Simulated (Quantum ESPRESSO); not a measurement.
# VAu4: energy against a fixed spin moment

How stiff is the total moment of VAu4, and does E(M) have further minima?

Program: Quantum ESPRESSO 7.5. Level of theory: PBEsol; plane waves with GBRV 1.5 PBEsol potentials, no spin-orbit coupling. Results are calculated unless marked as measured.

This is a report of a sequence of runs, with most program output left out.

**1. The structure**

It takes space group I4/m (No. 87, tetragonal). Conventional cell: a = 6.491 Å, b = 6.491 Å, c = 4.030 Å, α = 90.00°, β = 90.00°, γ = 90.00°. Nearest to V lie 12 Au at 2.86 to 2.90 Å. Nearest to Au lie 9 Au at 2.83 to 2.98 Å and 3 V at 2.86 to 2.90 Å. Farther neighbours are not listed.

The cell comes from Materials Project 2023-11-01, a database of computed structures, and need not be the stable phase.

**2. The free run**

Input file pw.in:

```
&CONTROL
  calculation = 'scf'
  prefix = 'pwscf'
  outdir = './tmp'
  pseudo_dir = './pseudo'
  disk_io = 'nowf'
/
&SYSTEM
  ibrav = 0
  celldm(1) = 8
  nat = 5
  ntyp = 2
  ecutwfc = 40
  ecutrho = 280
  nbnd = 39
  occupations = 'smearing'
  smearing = 'fd'
  degauss = 0.00367493
  nspin = 2
  starting_magnetization(1) = 0.1154
  starting_magnetization(2) = 0
/
&ELECTRONS
  conv_thr = 1d-08
  electron_maxstep = 150
  mixing_beta = 0.3
/
ATOMIC_SPECIES
V      50.9415 v_pbesol_v1.4.uspp.F.UPF
Au    196.9666 au_pbesol_v1.uspp.F.UPF
CELL_PARAMETERS alat
  -0.7666442138452    0.7666442138452    0.4759813864059
   0.7666442138452   -0.7666442138452    0.4759813864059
   0.7666442138452    0.7666442138452   -0.4759813864059
ATOMIC_POSITIONS crystal
V       0.0000000000    0.0000000000    0.0000000000
Au      0.6034164200    0.2047435500    0.8081599700
Au      0.3965835800    0.7952564500    0.1918400300
Au      0.2047435500    0.3965835800    0.6013271300
Au      0.7952564500    0.6034164200    0.3986728700
K_POINTS automatic
8 8 8 0 0 0
```

Run with:

```console
> OMP_NUM_THREADS=1 mpirun -n 2 pw.x -nk 2 -in pw.in > pw.out
```

Elapsed: 2.9 min, on 2 MPI ranks of Intel Xeon Platinum 8488C (Sapphire Rapids), shared host; peak memory 0.62 GiB.

Spin moment in the atom's sphere by atom:

```
atom  spin moment in the atom's sphere (μB)
  V1                                   1.83
 Au2                                   0.00
 Au3                                   0.00
 Au4                                   0.00
 Au5                                   0.00
```

This step gave:

| Property | Result |
| --- | --- |
| smearing term TS | 0.03838 eV |
| magnetization | 1.924 μB |
| absolute magnetization | 2.157 μB |
| final state | ferromagnetic |

**3. Moment fixed at 0 μB**

The two spin channels are filled to separate Fermi energies, so that the total moment meets the target. Half of the up one less the down one is the slope dE/dM.

Changes to pw.in since step 2:

```diff
@@ -14,3 +14,3 @@
   ecutrho = 280
-  nbnd = 39
+  nbnd = 40
   occupations = 'smearing'
@@ -19,4 +19,5 @@
   nspin = 2
-  starting_magnetization(1) = 0.1154
+  starting_magnetization(1) = 0.0058
   starting_magnetization(2) = 0
+  tot_magnetization = 0
 /
```

It took 3.6 min on 2 MPI ranks; peak memory 0.67 GiB; 7.2 min of CPU time.

Read from the output:

```yaml
magnetization: 0 μB
absolute_magnetization: 0 μB
half_the_difference_of_the_two_fermi_energies: -0.4 meV
largest_moment: 0 μB
```

**4. Moment fixed at 0.433 μB**

Changes to pw.in since step 3:

```diff
@@ -19,5 +19,5 @@
   nspin = 2
-  starting_magnetization(1) = 0.0058
+  starting_magnetization(1) = 0.0333
   starting_magnetization(2) = 0
-  tot_magnetization = 0
+  tot_magnetization = 0.433
 /
```

It took 3.3 min on 2 MPI ranks; peak memory 0.66 GiB.

Spin moment in the atom's sphere by atom:

```
atom  spin moment in the atom's sphere (μB)
  V1                                  0.517
 Au2                                 -0.017
 Au3                                 -0.017
 Au4                                 -0.017
 Au5                                 -0.017
```

Read from the output:

```yaml
magnetization: 0.433 μB
absolute_magnetization: 0.676 μB
half_the_difference_of_the_two_fermi_energies: -144.1 meV
```

**5. Moment fixed at 0.866 μB**

Changes to pw.in since step 4:

```diff
@@ -19,5 +19,5 @@
   nspin = 2
-  starting_magnetization(1) = 0.0333
+  starting_magnetization(1) = 0.0666
   starting_magnetization(2) = 0
-  tot_magnetization = 0.433
+  tot_magnetization = 0.866
 /
```

The job ended after 3.2 min (2 MPI ranks; peak memory 0.67 GiB).

This step gave:

```yaml
magnetization: 0.866 μB
absolute_magnetization: 1.21 μB
half_the_difference_of_the_two_fermi_energies: -220.3 meV
largest_moment: 0.9732 μB
```

**6. E(M)**

The runs not shown differ in the target, the start and the number of states alone. The point at 1.92 μB is the free run, entered with slope zero.

Energy over the lowest against total spin moment:

```
total spin moment (μB a cell)  energy over the lowest (meV a cell)
                         0.00                                  291
                         0.43                                  246
                         0.87                                  166
                         1.30                                 69.1
                         1.73                                 8.50
                         1.92                                    0
                         2.16                                 9.28
                         2.60                                 69.9
```

dE/dM against total spin moment:

```
total spin moment (μB a cell)  dE/dM (meV/μB)
                         0.00          -0.435
                         0.43            -144
                         0.87            -220
                         1.30            -191
                         1.73           -87.3
                         1.92               0
                         2.16            73.6
                         2.60             203
```

Largest site moment against total spin moment:

```
total spin moment (μB a cell)  largest site moment (μB)
                         0.00                    6.3e-4
                         0.43                     0.518
                         0.87                     0.973
                         1.30                      1.37
                         1.73                      1.70
                         1.92                      1.83
                         2.16                      1.97
                         2.60                      2.20
```

**7. What came out**

| Item | Value |
| --- | --- |
| moment of the free run | 1.92 μB a cell |
| energy at zero total moment | 291 meV a cell over the lowest |
| ΔE/ΔM² from the lowest point to 2.16 and to 1.73 μB | 161 and 231 meV/μB² |

What this shows: At zero total moment the site moments vanish, so the 291 meV a cell is the energy of forming them. The points show one minimum alone. The cell holds one seeded atom, so opposed orders, which may lie lower, cannot form in it.

[Logs and program files are shortened in this print: banners, set-up blocks, solver, clock and traceback lines can be left out without a mark of their own.]

[Logs are printed without paths, hosts, clocks, repeated set-up lines and the standing remarks that a program may print on its own settings, such as how far it seeks lower states.]

[Hosts, paths, dates, database ids (printed as entryN), source tags and the programs' standing remarks are cut or masked in the printed files.]

[Where a cell is said to come from a database of computed structures, the database is the Materials Project.]
